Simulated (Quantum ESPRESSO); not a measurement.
# Magnetic state of Er2SeO2 from several starts

Wanted: the moments of Er2SeO2 and the energy of each order that was tried.

Main program and level: Quantum ESPRESSO 7.5; PBE with U = 6 eV on Er f (atomic projectors); plane waves with SSSP 1.3 efficiency PBE potentials, no spin-orbit coupling.

Report form: the programs' logs are mostly left out.

## (1) The structure

It takes space group P-3m1 (No. 164, trigonal). The conventional cell has a = 3.792 Å, b = 3.792 Å, c = 6.743 Å, α = 90.00°, β = 90.00°, γ = 120.00°. Er has 4 O at 2.23 to 2.27 Å and 3 Se at 2.94 Å nearest. Nearest to Se lie 6 Er at 2.94 Å. Nearest to O lie 4 Er at 2.23 to 2.27 Å. Farther neighbours and most contacts between anions are not listed.

The cell comes from the Crystallography Open Database.

## (2) Run 1, typed as ferro ++

The signs are those of the starting moments on the seeded atoms, the atoms that are given a moment.

The input, pw.in:

```
&CONTROL
  calculation = 'scf'
  prefix = 'pwscf'
  outdir = './tmp'
  pseudo_dir = './pseudo'
  disk_io = 'nowf'
/
&SYSTEM
  ibrav = 0
  nat = 5
  ntyp = 3
  ecutwfc = 55
  ecutrho = 550
  nbnd = 44
  occupations = 'smearing'
  smearing = 'gaussian'
  degauss = 0.01984463
  nspin = 2
  starting_magnetization(1) = 0.1364
  starting_magnetization(2) = 0
  starting_magnetization(3) = 0
/
&ELECTRONS
  conv_thr = 1d-08
  electron_maxstep = 150
  mixing_beta = 0.3
/
ATOMIC_SPECIES
Er    167.2590 Er.paw.z_22.atompaw.wentzcovitch.v1.2.upf
Se     78.9710 Se_pbe_v1.uspp.F.UPF
O      15.9990 O.pbe-n-kjpaw_psl.0.1.UPF
CELL_PARAMETERS angstrom
   3.7920000000    0.0000000000    0.0000000000
  -1.8960000000    3.2839683312    0.0000000000
   0.0000000000    0.0000000000    6.7430000000
ATOMIC_POSITIONS crystal
Er      0.3333333333    0.6666666667    0.2900000000
Er      0.6666666667    0.3333333333    0.7100000000
Se      0.0000000000    0.0000000000    0.0000000000
O       0.3333333333    0.6666666667    0.6200000000
O       0.6666666667    0.3333333333    0.3800000000
K_POINTS automatic
6 6 6 0 0 0
HUBBARD {atomic}
U Er-4f 6.0000
```

Started as:

```console
$ OMP_NUM_THREADS=1 mpirun -n 4 pw.x -nk 4 -in pw.in > pw.out
```

Wall time 5.8 min (4 MPI ranks of Arm Neoverse V1, shared host); peak memory 1.9 GiB; 23 min of CPU time.

Spin moment in the atom's sphere by atom:

| atom | spin moment in the atom's sphere (μB) |
| --- | --- |
| Er1 | 2.79 |
| Er2 | 2.79 |
| Se3 | 0.12 |
| O4 | 0.06 |
| O5 | 0.06 |

This step gave:

* smearing term TS: 0.5260 eV
* magnetization: 5.92 μB
* absolute magnetization: 5.926 μB
* final state: ferromagnetic

## (3) Run 2, typed as antiferro +−

Changes to pw.in since step 2:

```diff
@@ -10,6 +10,6 @@
   nat = 5
-  ntyp = 3
+  ntyp = 4
   ecutwfc = 55
   ecutrho = 550
-  nbnd = 44
+  nbnd = 41
   occupations = 'smearing'
@@ -19,4 +19,5 @@
   starting_magnetization(1) = 0.1364
-  starting_magnetization(2) = 0
+  starting_magnetization(2) = -0.1364
   starting_magnetization(3) = 0
+  starting_magnetization(4) = 0
 /
@@ -28,3 +29,4 @@
 ATOMIC_SPECIES
-Er    167.2590 Er.paw.z_22.atompaw.wentzcovitch.v1.2.upf
+Er1   167.2590 Er.paw.z_22.atompaw.wentzcovitch.v1.2.upf
+Er2   167.2590 Er.paw.z_22.atompaw.wentzcovitch.v1.2.upf
 Se     78.9710 Se_pbe_v1.uspp.F.UPF
@@ -36,4 +38,4 @@
 ATOMIC_POSITIONS crystal
-Er      0.3333333333    0.6666666667    0.2900000000
-Er      0.6666666667    0.3333333333    0.7100000000
+Er1     0.3333333333    0.6666666667    0.2900000000
+Er2     0.6666666667    0.3333333333    0.7100000000
 Se      0.0000000000    0.0000000000    0.0000000000
@@ -44,2 +46,3 @@
 HUBBARD {atomic}
-U Er-4f 6.0000
+U Er1-4f 6.0000
+U Er2-4f 6.0000
```

Elapsed: 25 min, on 4 MPI ranks; peak memory 1.9 GiB.

Residual by cycle:

cycle, log10 residual and a bar from the least value:
```
        1        1.9 ##############################
       15        0.7 #####################
       28       -0.3 #############
       42       -2.0 
       55       -0.9 ########
       69       -1.1 ######
       82       -1.7 ##
       96       -1.9 
      109       -1.2 ######
      123       -1.6 ###
      136       -1.2 ######
      150       -1.8 #
```

The run stopped without converging, so none of its numbers is a property of the system.

After 150 cycles the residual stands at 0.016, against 0.020 at cycle 76 and a least value of 0.0047. The cap of 150 cycles in the input ended the loop.

## (4) Start 3: no spin polarisation

The input, pw.in:

```
&CONTROL
  calculation = 'scf'
  prefix = 'pwscf'
  outdir = './tmp'
  pseudo_dir = './pseudo'
  disk_io = 'nowf'
/
&SYSTEM
  ibrav = 0
  nat = 5
  ntyp = 3
  ecutwfc = 55
  ecutrho = 550
  nbnd = 41
  occupations = 'smearing'
  smearing = 'gaussian'
  degauss = 0.01984463
/
&ELECTRONS
  conv_thr = 1d-08
  electron_maxstep = 150
  mixing_beta = 0.3
/
ATOMIC_SPECIES
Er    167.2590 Er.paw.z_22.atompaw.wentzcovitch.v1.2.upf
Se     78.9710 Se_pbe_v1.uspp.F.UPF
O      15.9990 O.pbe-n-kjpaw_psl.0.1.UPF
CELL_PARAMETERS angstrom
   3.7920000000    0.0000000000    0.0000000000
  -1.8960000000    3.2839683312    0.0000000000
   0.0000000000    0.0000000000    6.7430000000
ATOMIC_POSITIONS crystal
Er      0.3333333333    0.6666666667    0.2900000000
Er      0.6666666667    0.3333333333    0.7100000000
Se      0.0000000000    0.0000000000    0.0000000000
O       0.3333333333    0.6666666667    0.6200000000
O       0.6666666667    0.3333333333    0.3800000000
K_POINTS automatic
6 6 6 0 0 0
HUBBARD {atomic}
U Er-4f 6.0000
```

Wall time 3.6 min (4 MPI ranks); peak memory 1.7 GiB.

Read from the output:

* smearing term TS: 0.9537 eV
* final state: non-magnetic (no spin polarisation)

## (5) Ranking

An order is kept where moments of 0.15 μB or more survive with the typed signs; meshes match where a doubled cell samples the same k points as the first cell.

Orders:

| start | final state | typed order kept | energy over the lowest (meV a seeded atom) | largest site moment (μB) | net moment (μB a cell of the first run) | mesh matched | CPU time (s) |
| --- | --- | --- | --- | --- | --- | --- | --- |
| ferro ++ | ferromagnetic | yes | 0 | 2.786 | 5.92 | yes | 1393 |
| no spin polarisation | non-magnetic | - | 4239 | 0 | 0 | yes | 866.5 |

## (6) Occupations of the corrected shells in the lowest state

Occupations of the Hubbard shells:

```
block  type  shell  spin  electrons                         occupation numbers
    1    Er     4f    up      7.002  1.000 1.000 1.000 1.000 1.000 1.000 1.001
    1    Er     4f  down      4.241  0.014 0.523 0.523 0.591 0.591 0.998 1.000
    2    Er     4f    up      7.002  1.000 1.000 1.000 1.000 1.000 1.000 1.001
    2    Er     4f  down      4.241  0.014 0.523 0.523 0.591 0.591 0.998 1.000
```

## (7) What came out

```json
{
  "state of the parallel start": "ferromagnetic (from ferro ++)",
  "largest site moment": "2.79 μB",
  "state without moments (under the same U)": "4239 meV a seeded atom higher"
}
```

**Reading.** Under a U the spinless run pays the Hubbard penalty of a partly filled shell, so its energy overstates what forming the moments gains. No opposed start converged, so the orders are not ranked. Open 4f shells have many stationary orbital fillings, so the state need not be the lowest, and spin-only moments miss the orbital part. The smearing is not Fermi–Dirac, so its width is no temperature. Degenerate orbitals of a corrected shell are partly filled. Whether a state of lower symmetry lies under this one was not tested; under a U it often does.

[Logs and program files are shortened in this print: banners, set-up blocks, solver, clock and traceback lines can be left out without a mark of their own.]

[Logs are printed without paths, hosts, clocks, repeated set-up lines and the standing remarks that a program may print on its own settings, such as how far it seeks lower states.]

[Hosts, paths, dates, database ids (printed as entryN), source tags and the programs' standing remarks are cut or masked in the printed files.]

[Where a cell is said to come from a database of computed structures, the database is the Materials Project.]
